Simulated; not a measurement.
# Pt_Si in Si3N4 (P6_3/m), charge −2

How does the lattice of Si3N4 (P6_3/m) respond to Pt_Si at charge −2, and which states lie at the filling edge? The model is a cell of 126 host atoms with 1 Si taken out and 1 Pt put in.

Main program and level: unnamed code; plane-wave PAW DFT, PBEsol; relaxation and single points of a defect supercell at fixed charge in a uniform background.

### Step 1. Starting point

The cell holds 126 atoms: 53 Si, 72 N and 1 Pt. Cell: a = 13.206 Å, b = 13.206 Å, c = 8.731 Å, α = 90.0°, β = 90.0°, γ = 120.0°. It derives from Si3N4 (space group P6_3/m). Nearest the centre at fractional (0.353, 0.473, 0.583): Pt44 at 0.00 Å, N62 at 1.73 Å, N113 at 1.74 Å, N71 at 1.74 Å, N67 at 1.74 Å, Si86 at 2.91 Å, Si2 at 2.91 Å, Si56 at 3.00 Å. The cell carries charge −2.

Known beforehand: the electronic dielectric constant, (4.29, 4.29, 4.37), and the static one, (8.29, 8.29, 8.25), from a response run on this crystal (DFPT, PBEsol) at that run's own cell.

The cell's shortest repeat is 8.7 Å.

### Step 2. Relaxing the atoms, PBEsol

Each atom starts 0.05 Å or so off its site in a random direction: a symmetric start keeps its symmetry, and would miss off-centre moves and Jahn–Teller distortions. Forces are taken at one point at (¼, ¼, ¼). The cell holds 2 electrons more than the neutral one, with a uniform background that keeps it neutral on the whole.

File qm2.relax/input.yaml:

```yaml
crystal:
  lattice:
    - [11.43668588, 6.60297367, 0.0]
    - [-11.43668588, 6.60297367, 0.0]
    - [0.0, 0.0, 2.91025578]
  atoms:
    - { symbol: Si, position: [0.01950046, 0.80655545, 0.75] }
    - { symbol: Si, position: [0.3528338, 0.47322211, 0.75] }
    - { symbol: Si, position: [0.68616713, 0.13988878, 0.75] }
    - { symbol: Si, position: [0.21294502, 0.01950046, 0.25] }
    - { symbol: Si, position: [0.54627835, 0.68616713, 0.25] }
    - { symbol: Si, position: [0.87961168, 0.3528338, 0.25] }
    - { symbol: Si, position: [0.13988878, 0.45372165, 0.25] }
    - { symbol: Si, position: [0.47322211, 0.12038832, 0.25] }
    - { symbol: Si, position: [0.80655545, 0.78705498, 0.25] }
    - { symbol: Si, position: [0.19344455, 0.21294502, 0.75] }
    - { symbol: Si, position: [0.52677789, 0.87961168, 0.75] }
    - { symbol: Si, position: [0.86011122, 0.54627835, 0.75] }
    - { symbol: Si, position: [0.12038832, 0.6471662, 0.75] }
    - { symbol: Si, position: [0.45372165, 0.31383287, 0.75] }
    - { symbol: Si, position: [0.78705498, 0.98049954, 0.75] }
    - { symbol: Si, position: [0.31383287, 0.86011122, 0.25] }
    - { symbol: Si, position: [0.6471662, 0.52677789, 0.25] }
    - { symbol: Si, position: [0.98049954, 0.19344455, 0.25] }
    - { symbol: "N", position: [0.0, 0.66666667, 0.75] }
    - { symbol: "N", position: [0.33333333, 0.33333333, 0.75] }
    - { symbol: "N", position: [0.66666667, 0.0, 0.75] }
    - { symbol: "N", position: [0.0, 0.33333333, 0.25] }
    - { symbol: "N", position: [0.33333333, 0.0, 0.25] }
    - { symbol: "N", position: [0.66666667, 0.66666667, 0.25] }
    - { symbol: "N", position: [0.21345843, 0.45653274, 0.75] }
    - { symbol: "N", position: [0.54679176, 0.12319941, 0.75] }
    - { symbol: "N", position: [0.8801251, 0.78986608, 0.75] }
    - { symbol: "N", position: [0.09025902, 0.8801251, 0.25] }
    - { symbol: "N", position: [0.42359235, 0.54679176, 0.25] }
    - { symbol: "N", position: [0.75692569, 0.21345843, 0.25] }
    - { symbol: "N", position: [0.12319941, 0.57640765, 0.25] }
    - { symbol: "N", position: [0.45653274, 0.24307431, 0.25] }
    - { symbol: "N", position: [0.78986608, 0.90974098, 0.25] }
    - { symbol: "N", position: [0.21013392, 0.09025902, 0.75] }
    - { symbol: "N", position: [0.54346726, 0.75692569, 0.75] }
    - { symbol: "N", position: [0.87680059, 0.42359235, 0.75] }
    - { symbol: "N", position: [0.1198749, 0.21013392, 0.25] }
    - { symbol: "N", position: [0.45320824, 0.87680059, 0.25] }
    - { symbol: "N", position: [0.78654157, 0.54346726, 0.25] }
    - { symbol: "N", position: [0.24307431, 0.78654157, 0.75] }
    - { symbol: "N", position: [0.57640765, 0.45320824, 0.75] }
    - { symbol: "N", position: [0.90974098, 0.1198749, 0.75] }
  supercell: [1, 1, 3]
  defects: [{ substitution: { at: 43, symbol: Pt } }]
total_charge: -2
basis:
  ecutwfc: 420
  xc_grid: 2
hamiltonian:
  xc: pbesol
  pseudopotentials: { kind: paw, paw: { folder: soft_1 }, xc_functional: pbe }
kpoints:
  mp_grid: { grid: [1, 1, 1], shift: [0.25, 0.25, 0.25] }
scf:
  occupations: { method: fixed }
  max_iter: 80
output:
  forces: true
  charged_corrections: { epsilon: [4.29, 4.29, 4.37], static_epsilon: [8.29, 8.29, 8.25] }
relax:
  f_tol: 0.02
  max_steps: 80
  random_displacement: { amplitude: 0.05, seed: 7478 }
checkpoint:
  write: "../qm2.relax.run"
  compress: false
  write_wavefunctions: true
  write_every: 100000
```

Command:

```bash
> dft run input.yaml --threads 4 --pin off --max-ram 15073MiB --backend cpu --events-out ev --progress --plain --runs-dir out
```

Numbers of over 12 decimals in the logs are rounded to 6 here.

The log of the run:

```text
[... repeated set-up lines and file paths are left out, and long positions are rounded to six places ...]
Engine: dft, aarch64-unknown-linux-gnu
Pseudopotentials: kind: paw
Pseudopotential: Si, paw, valence charge 4, recommended cutoff 420 eV (normal), soft_1/Si.paw
Pseudopotential: N, paw, valence charge 5, recommended cutoff 420 eV (normal), soft_1/N.paw
Pseudopotential: Pt, paw, valence charge 18, recommended cutoff 420 eV (normal), soft_1/Pt.paw
Functional definition: PBEsol
  exchange = pbesol_x
  correlation = pbesol_c
Crystal: 126 atoms, lattice volume = 1318.628 Å³
Basis set: ecut = 420 eV, 25805 PW (Γ), exchange–correlation on 180×180×120 points (8 copies of the dense FFT grid, shifted against one another)
Bands: 422, of which v1, the nominal top of the filled ones, is band 296 counted from 1 (295 counted from 0)
Symmetry: 1 space group operations
k-points: 1
Non-local potential: Si, projectors of the file, l = 0: 2, l = 1: 2, l = 2: 1
Non-local potential: N, projectors of the file, l = 0: 2, l = 1: 2, l = 2: 1
Non-local potential: Pt, projectors of the file, l = 0: 3, l = 1: 2, l = 2: 2, l = 3: 1
PAW form: soft (Blöchl's): semilocal exchange-correlation on the pseudo side does not see the compensation charge
PAW frozen core: Si, regenerated for the run's functional, and the local potential with it (the file was generated under x = pbe(κ = 0.804, μ = 0.219515), c = pbe(β = 0.066725))
PAW frozen core: N, regenerated for the run's functional, and the local potential with it (the file was generated under x = pbe(κ = 0.804, μ = 0.219515), c = pbe(β = 0.066725))
PAW frozen core: Pt, regenerated for the run's functional, and the local potential with it (the file was generated under x = pbe(κ = 0.804, μ = 0.219515), c = pbe(β = 0.066725))
PAW one-centre angular grid: Si, 110 points (default); XC on 64 Gauss nodes
PAW one-centre angular grid: N, 110 points (default); XC on 64 Gauss nodes
PAW one-centre angular grid: Pt, 590 points (default); XC on 64 Gauss nodes
Initial density: superposition of atomic densities (chi_scale 0.1, normalization cell, long waves kept (reshape's long-wave potential 0.09 eV rms))
Initial wavefunctions: pseudopotential atomic-orbital guess
Functional: x = pbesol(κ = 0.804, μ = 0.123457), c = pbesol(β = 0.046)
SCF iter   1: F=—  HF=-72778.376592 eV  |F-HF|=—  |Δ(HF+E_count)|=         —  Δρ=1.44e-1  dr2=2.89e2  ethr=3.10e-3  ⟨swp⟩=6.0  Hψ=1670  notcnv=0  defer=124
preconditioner: auto → Resta (q_TF=auto, 2.387 Å⁻¹)  ε∞=3.6  [insulator: Δε(μ)=0.304 eV  Ē_g=15.221 eV  n_scr=294 (ndim 8)  ℏωp=24.7 eV  f_vac=0.011  ε∞_Penn≈3.6]
SCF iter   2: F=—  HF=-72691.731473 eV  |F-HF|=—  |Δ(HF+E_count)|=    8.66e1  Δρ=4.80e-2  dr2=1.76e1  ethr=3.10e-3  ⟨swp⟩=4.0  Hψ=952  notcnv=0  defer=123
SCF iter   3: F=—  HF=-72688.065765 eV  |F-HF|=—  |Δ(HF+E_count)|=    3.67e0  Δρ=2.39e-2  dr2=4.20e0  ethr=2.97e-3  ⟨swp⟩=2.0  Hψ=434  notcnv=0  defer=122
SCF iter   4: F=—  HF=-72687.983470 eV  |F-HF|=—  |Δ(HF+E_count)|=   8.23e-2  Δρ=1.54e-2  dr2=2.38e0  ethr=7.09e-4  ⟨swp⟩=3.0  Hψ=600  notcnv=0  defer=124
SCF iter   5: F=—  HF=-72687.464541 eV  |F-HF|=—  |Δ(HF+E_count)|=   5.19e-1  Δρ=6.26e-3  dr2=3.58e-1  ethr=4.03e-4  ⟨swp⟩=3.0  Hψ=728  notcnv=0  defer=124
SCF iter   6: F=—  HF=-72687.476531 eV  |F-HF|=—  |Δ(HF+E_count)|=   1.20e-2  Δρ=6.70e-3  dr2=4.21e-1  ethr=6.05e-5  ⟨swp⟩=3.0  Hψ=601  notcnv=0  defer=124
SCF iter   7: F=—  HF=-72687.450659 eV  |F-HF|=—  |Δ(HF+E_count)|=   2.59e-2  Δρ=2.66e-3  dr2=6.00e-2  ethr=6.05e-5  ⟨swp⟩=3.0  Hψ=306  notcnv=0  defer=124
SCF iter   8: F=—  HF=-72687.450309 eV  |F-HF|=—  |Δ(HF+E_count)|=   3.50e-4  Δρ=6.09e-4  dr2=6.28e-3  ethr=1.01e-5  ⟨swp⟩=3.0  Hψ=727  notcnv=0  defer=124
SCF iter   9: F=—  HF=-72687.451950 eV  |F-HF|=—  |Δ(HF+E_count)|=   1.64e-3  Δρ=1.33e-3  dr2=1.69e-2  ethr=1.06e-6  ⟨swp⟩=3.0  Hψ=601  notcnv=0  defer=124
SCF iter  10: F=—  HF=-72687.451331 eV  |F-HF|=—  |Δ(HF+E_count)|=   6.19e-4  Δρ=3.55e-4  dr2=1.25e-3  ethr=1.06e-6  ⟨swp⟩=2.0  Hψ=595  notcnv=0  defer=124
SCF iter  11: F=—  HF=-72687.451469 eV  |F-HF|=—  |Δ(HF+E_count)|=   1.37e-4  Δρ=6.36e-5  dr2=6.83e-5  ethr=2.11e-7  ⟨swp⟩=2.0  Hψ=358  notcnv=0  defer=124
SCF iter  12: F=—  HF=-72687.451500 eV  |F-HF|=—  |Δ(HF+E_count)|=   3.14e-5  Δρ=3.03e-5  dr2=1.07e-5  ethr=1.15e-8  ⟨swp⟩=2.0  Hψ=529  notcnv=0  defer=124
SCF iter  13: F=—  HF=-72687.451508 eV  |F-HF|=—  |Δ(HF+E_count)|=   7.88e-6  Δρ=4.66e-5  dr2=1.97e-5  ethr=1.69e-9  ⟨swp⟩=5.0  Hψ=1182  notcnv=0
SCF iter  14: F=-72687.451506 eV  HF=-72687.451508 eV  |F-HF|=1.46e-6  |Δ(HF+E_count)|=   5.26e-7  Δρ=1.43e-5  dr2=2.17e-6  ethr=1.69e-9  ⟨swp⟩=2.0  Hψ=1022  notcnv=0
SCF 1 converged in 14 iterations: F = -72687.451506 eV  dr2 = 2.17e-6
  greatest PAW one-centre occupation: 1.000 electrons in one spin orbital (limit 2), on the Pt atom at site 43 (counted from 0), in its partial waves of l = 0
relax step   1: F+E_penalty+E_count = -72687.45150606 eV  Δ(F+E_penalty+E_count) = +0.000e0 eV  max|allowed force component| = 1.421e1 eV/Å  Δτ_max = 0.0000 Å  (14 SCF iters, dr2 threshold 1.00e-5 eV, accepted)
[... the SCF cycles and remarks between the steps are left out from here to the last step ...]
relax step   2: F+E_penalty+E_count = -72696.14325939 eV  Δ(F+E_penalty+E_count) = -8.692e0 eV  max|allowed force component| = 5.360e0 eV/Å  Δτ_max = 0.1964 Å  (7 SCF iters, dr2 threshold 1.00e-4 eV, accepted)
relax step   3: F+E_penalty+E_count = -72699.48468240 eV  Δ(F+E_penalty+E_count) = -3.341e0 eV  max|allowed force component| = 1.279e0 eV/Å  Δτ_max = 0.1749 Å  (7 SCF iters, dr2 threshold 1.00e-4 eV, accepted)
relax step   4: F+E_penalty+E_count = -72699.71927600 eV  Δ(F+E_penalty+E_count) = -2.346e-1 eV  max|allowed force component| = 4.083e-1 eV/Å  Δτ_max = 0.0635 Å  (6 SCF iters, dr2 threshold 1.00e-4 eV, accepted)
relax step   5: F+E_penalty+E_count = -72699.85787341 eV  Δ(F+E_penalty+E_count) = -1.386e-1 eV  max|allowed force component| = 6.688e-1 eV/Å  Δτ_max = 0.2000 Å  (7 SCF iters, dr2 threshold 1.04e-5 eV, accepted)
relax step   6: F+E_penalty+E_count = -72699.96498955 eV  Δ(F+E_penalty+E_count) = -1.071e-1 eV  max|allowed force component| = 4.682e-1 eV/Å  Δτ_max = 0.0426 Å  (5 SCF iters, dr2 threshold 4.56e-5 eV, accepted)
relax step   7: F+E_penalty+E_count = -72700.06970149 eV  Δ(F+E_penalty+E_count) = -1.047e-1 eV  max|allowed force component| = 9.217e-1 eV/Å  Δτ_max = 0.1926 Å  (6 SCF iters, dr2 threshold 1.00e-4 eV, accepted)
relax step   8: F+E_penalty+E_count = -72700.13019385 eV  Δ(F+E_penalty+E_count) = -6.049e-2 eV  max|allowed force component| = 2.506e-1 eV/Å  Δτ_max = 0.0525 Å  (5 SCF iters, dr2 threshold 1.00e-4 eV, accepted)
relax step   9: F+E_penalty+E_count = -72700.04973462 eV  Δ(F+E_penalty+E_count) = +8.046e-2 eV  max|allowed force component| = 1.063e0 eV/Å  Δτ_max = 0.2000 Å  (8 SCF iters, dr2 threshold 4.64e-6 eV, rejected (line search))
relax step  10: F+E_penalty+E_count = -72700.16626985 eV  Δ(F+E_penalty+E_count) = -3.608e-2 eV  max|allowed force component| = 1.218e-1 eV/Å  Δτ_max = 0.0975 Å  (9 SCF iters, accepted)
relax step  11: F+E_penalty+E_count = -72700.16930327 eV  Δ(F+E_penalty+E_count) = -3.033e-3 eV  max|allowed force component| = 1.283e-1 eV/Å  Δτ_max = 0.0351 Å  (6 SCF iters, dr2 threshold 1.10e-6 eV, accepted)
relax step  12: F+E_penalty+E_count = -72700.17014021 eV  Δ(F+E_penalty+E_count) = -8.369e-4 eV  max|allowed force component| = 8.060e-2 eV/Å  Δτ_max = 0.0245 Å  (6 SCF iters, dr2 threshold 3.89e-6 eV, accepted)
relax step  13: F+E_penalty+E_count = -72700.17012886 eV  Δ(F+E_penalty+E_count) = +1.136e-5 eV  max|allowed force component| = 5.136e-2 eV/Å  Δτ_max = 0.0221 Å  (6 SCF iters, dr2 threshold 2.56e-6 eV, rejected (line search))
relax step  14: F+E_penalty+E_count = -72700.17014040 eV  Δ(F+E_penalty+E_count) = -1.829e-7 eV  max|allowed force component| = 8.049e-2 eV/Å  Δτ_max = 0.0000 Å  (7 SCF iters, accepted)
relax step  15: F+E_penalty+E_count = -72700.17012721 eV  Δ(F+E_penalty+E_count) = +1.319e-5 eV  max|allowed force component| = 5.116e-2 eV/Å  Δτ_max = 0.0221 Å  (6 SCF iters, dr2 threshold 2.56e-6 eV, rejected (line search))
SCF iter   1: F=—  HF=-72700.173024 eV  |F-HF|=—  |Δ(HF+E_count)|=         —  Δρ=5.51e-4  dr2=2.47e-3  ethr=4.21e-6  ⟨swp⟩=5.0  Hψ=809  notcnv=0  defer=124
SCF iter   2: F=—  HF=-72700.172412 eV  |F-HF|=—  |Δ(HF+E_count)|=   6.12e-4  Δρ=2.88e-4  dr2=6.46e-4  ethr=4.17e-7  ⟨swp⟩=2.0  Hψ=654  notcnv=0  defer=124
SCF iter   3: F=—  HF=-72700.172287 eV  |F-HF|=—  |Δ(HF+E_count)|=   1.25e-4  Δρ=8.87e-5  dr2=1.22e-4  ethr=1.09e-7  ⟨swp⟩=2.0  Hψ=594  notcnv=0  defer=122
SCF iter   4: F=—  HF=-72700.172223 eV  |F-HF|=—  |Δ(HF+E_count)|=   6.43e-5  Δρ=2.40e-5  dr2=6.80e-6  ethr=2.06e-8  ⟨swp⟩=2.0  Hψ=595  notcnv=0  defer=122
SCF iter   5: F=—  HF=-72700.171515 eV  |F-HF|=—  |Δ(HF+E_count)|=   7.08e-4  Δρ=9.96e-6  dr2=1.42e-6  ethr=1.15e-9  ⟨swp⟩=2.0  Hψ=595  notcnv=0  defer=122
SCF iter   6: F=—  HF=-72700.171515 eV  |F-HF|=—  |Δ(HF+E_count)|=   7.40e-8  Δρ=2.78e-6  dr2=1.07e-7  ethr=2.40e-10  ⟨swp⟩=2.0  Hψ=595  notcnv=0  defer=122
SCF iter   7: F=-72700.171515 eV  HF=-72700.171515 eV  |F-HF|=1.48e-9  |Δ(HF+E_count)|=   3.89e-8  Δρ=1.30e-6  dr2=2.46e-8  ethr=1.69e-11  ⟨swp⟩=4.0  Hψ=1240  notcnv=0
SCF 16 converged in 7 iterations: F = -72700.171515 eV  dr2 = 2.46e-8
relax step  16: F+E_penalty+E_count = -72700.17151490 eV  Δ(F+E_penalty+E_count) = -1.375e-3 eV  max|allowed force component| = 1.367e-2 eV/Å  Δτ_max = 0.0094 Å  (7 SCF iters, accepted)
NSCF: frozen V_eff on 1 k-points
the band table was solved once a step of the walk had ended and its energy, with any forces and stress, was formed, with the checks that follow a solve (2186 applications of the Hamiltonian). They found nothing against the state; [...]
SCF converged after 7 iterations
Free energy (F): -72700.171515 eV
Harris-Foulkes:  -72700.171515 eV  (|F-HF|=1.48e-9)
Internal energy: -72700.171515 eV  (E = F + TS)
E sigma→0 (E₀):  -72700.171515 eV
Fermi energy:    9.876429 eV
--- Per-component energies (eV) ---
  E_band       = 213.691867
  E_kinetic    = 12545.260301
  E_local      = -21478.767855  (includes V_loc(G=0)·N_el)
  E_nonlocal   = 3869.014097
  E_hartree    = 7789.977785
  E_xc         = -7570.657301
  E_vxc        = -8382.495069  (∫ρ·V_xc dr)
  E_paw        = -44646.046994  (= ΣΔE_a)
  E_vpaw       = -1919.346815  (= ΣTr[D̂ρ^β])
  E_aug_tail   = 0.065826  (compensation charges beyond the density's cutoff)
  E_ewald      = -23213.000235
  E_core_change = 3.982863  (= ΣΔE_core)
  E_smearing   = -0.000000  (= −TS)
  E_closure    = -0.000000  (closes the sum)
  E_deformation_potential = -32.836983  (in the stress; not in F)
  Σ components = -72700.171515   (vs F -72700.171515, Δ=0.00e0)
--- Forces (eV/Å), atoms counted from 1 ---
  atom   1  Si     0.00037886     0.00107328     0.00112057
  atom   2  Si     0.00411194    -0.00844195    -0.00214853
  [... 41 atoms left out ...]
  atom  44  Pt     0.00279814    -0.00224441     0.00190912
  [... 2 atoms left out ...]
  atom  47  Si     0.00396292     0.00583669     0.00202710
  [... 4 atoms left out ...]
  atom  52  Si     0.00691925     0.01059576    -0.00393921
  [... 3 atoms left out ...]
  atom  56  Si    -0.01080235     0.00349779    -0.00421720
  [... 5 atoms left out ...]
  atom  62  N      0.00130332    -0.00429500    -0.00412094
  [... 4 atoms left out ...]
  atom  67  N      0.00752324    -0.00097848     0.00243677
  [... 3 atoms left out ...]
  atom  71  N     -0.00426713     0.00210063     0.00457466
  [... 14 atoms left out ...]
  atom  86  Si     0.00169657    -0.00074372     0.00864897
  [... 26 atoms left out ...]
  atom 113  N      0.00101413     0.01366675    -0.00934803
  [... 13 atoms left out ...]
  max |Σ_I F_I| component: 4.52e-5 eV/Å
--- Charged-cell corrections in eV (Makov–Payne, q = -2.000 e, ε = [8.290, 8.290, 8.250]) ---
  F (periodic)     = -72700.171515  (uncorrected; the corrections below are reported, never added to it)
  E_corr1          = +0.873158  (monopole, q²α_M/2ε̄L, of the cell on which ε is isotropic)
  F Makov-Payne    = -72699.298357  (F + E_corr1; no measured alignment; for a localised charge, not one spread in a band: unchecked)
  no potential alignment in this run, which stands beside a crystal: run the host's input off dft write-host-input, and read the two finished runs by dft place-levels (neither reads a slab, a wire or a sheet, whose cell leaves a vacuum)
--- Band table (eV) ---
  k-point 0: bands = ["-88.2668", "-42.7886", "-42.5884", "-41.9708", [... 414 left out ...] "17.2683", "17.2963", "17.3351", "17.3472"]
--- Relaxed structure (16 steps of the walk, 13 accepted, 0 SCFs on fresh bases) ---
  F+E_penalty+E_count = -72700.17151490 eV   max|allowed force component| = 1.367e-2 eV/Å
  atoms:
    - { symbol: Si, position: [0.018916, 0.805160, 0.248526] }
    - { symbol: Si, position: [0.349706, 0.479993, 0.262225] }
    [... 41 atoms left out ...]
    - { symbol: Pt, position: [0.365414, 0.469310, 0.546387] }
    [... 2 atoms left out ...]
    - { symbol: Si, position: [0.552899, 0.700663, 0.414190] }
    [... 4 atoms left out ...]
    - { symbol: Si, position: [0.187126, 0.204019, 0.587385] }
    [... 3 atoms left out ...]
    - { symbol: Si, position: [0.450973, 0.308166, 0.588297] }
    [... 5 atoms left out ...]
    - { symbol: N, position: [0.325030, 0.307960, 0.610112] }
    [... 4 atoms left out ...]
    - { symbol: N, position: [0.201702, 0.443168, 0.576588] }
    [... 3 atoms left out ...]
    - { symbol: N, position: [0.416118, 0.593615, 0.389221] }
    [... 14 atoms left out ...]
    - { symbol: Si, position: [0.357386, 0.476240, 0.918568] }
    [... 26 atoms left out ...]
    - { symbol: N, position: [0.442091, 0.552028, 0.773919] }
    [... 13 atoms left out ...]
```

The job ended after 8.7 min (4 threads of Arm Neoverse V1, shared host; peak memory 3.1 GiB).

The steps of the relaxation:

| step | energy less that of the first step (eV) | largest force component (eV/Å) |
| --- | --- | --- |
| 1 | 0.0000 | 14.2057 |
| 2 | -8.6918 | 5.3605 |
| 3 | -12.0332 | 1.2794 |
| 4 | -12.2678 | 0.4083 |
| 5 | -12.4064 | 0.6688 |
| 6 | -12.5135 | 0.4682 |
| 7 | -12.6182 | 0.9217 |
| 8 | -12.6787 | 0.2506 |
| 9 | -12.5982 | 1.0626 |
| 10 | -12.7148 | 0.1218 |
| 11 | -12.7178 | 0.1283 |
| 12 | -12.7186 | 0.0806 |
| 13 | -12.7186 | 0.0514 |
| 14 | -12.7186 | 0.0805 |
| 15 | -12.7186 | 0.0512 |
| 16 | -12.7200 | 0.0137 |

Relaxation steps 9, 13, 15 were tried and not accepted.

The atoms that moved most (Å, from the sites as typed, ahead of the random displacement, the mean shift of all atoms taken out):

| atom | dx | dy | dz | length |
| --- | --- | --- | --- | --- |
| N71 | -0.618 | 0.257 | -0.240 | 0.711 |
| N62 | 0.198 | -0.226 | 0.234 | 0.380 |
| Pt44 | 0.191 | 0.054 | -0.323 | 0.379 |
| N113 | 0.154 | 0.154 | 0.209 | 0.302 |
| N35 | 0.047 | 0.269 | -0.067 | 0.281 |
| N67 | 0.021 | -0.169 | -0.059 | 0.180 |
| Si47 | -0.087 | 0.136 | -0.022 | 0.163 |
| Si2 | -0.110 | 0.021 | 0.107 | 0.155 |

The largest force component ends at 0.0137 eV/Å, within the tolerance of 0.02 eV/Å. The energy fell by 12.72 eV, counted from the randomly displaced start.

Neighbours of Pt44 at the end:

| atom | distance (Å) |
| --- | --- |
| N71 | 1.982 |
| N62 | 1.999 |
| N67 | 2.029 |
| N113 | 2.249 |
| Si2 | 2.499 |
| N83 | 2.836 |
| Si56 | 2.889 |
| N20 | 3.024 |
| Si47 | 3.038 |

(Part 1 of 2 ends here.)

[Logs are printed without paths, hosts, clocks, repeated set-up lines and the standing remarks that a program may print on its own settings, such as how far it seeks lower states.]

[Hosts, paths, dates, database ids (printed as entryN), source tags and the programs' standing remarks are cut or masked in the printed files.]

[A defect's name tells the site on which it was built; relaxed atoms can leave that site.]

[For some hosts the program warned that the k-mesh of the response run may be too coarse for force constants and the static dielectric constant; such warnings are not shown here.]
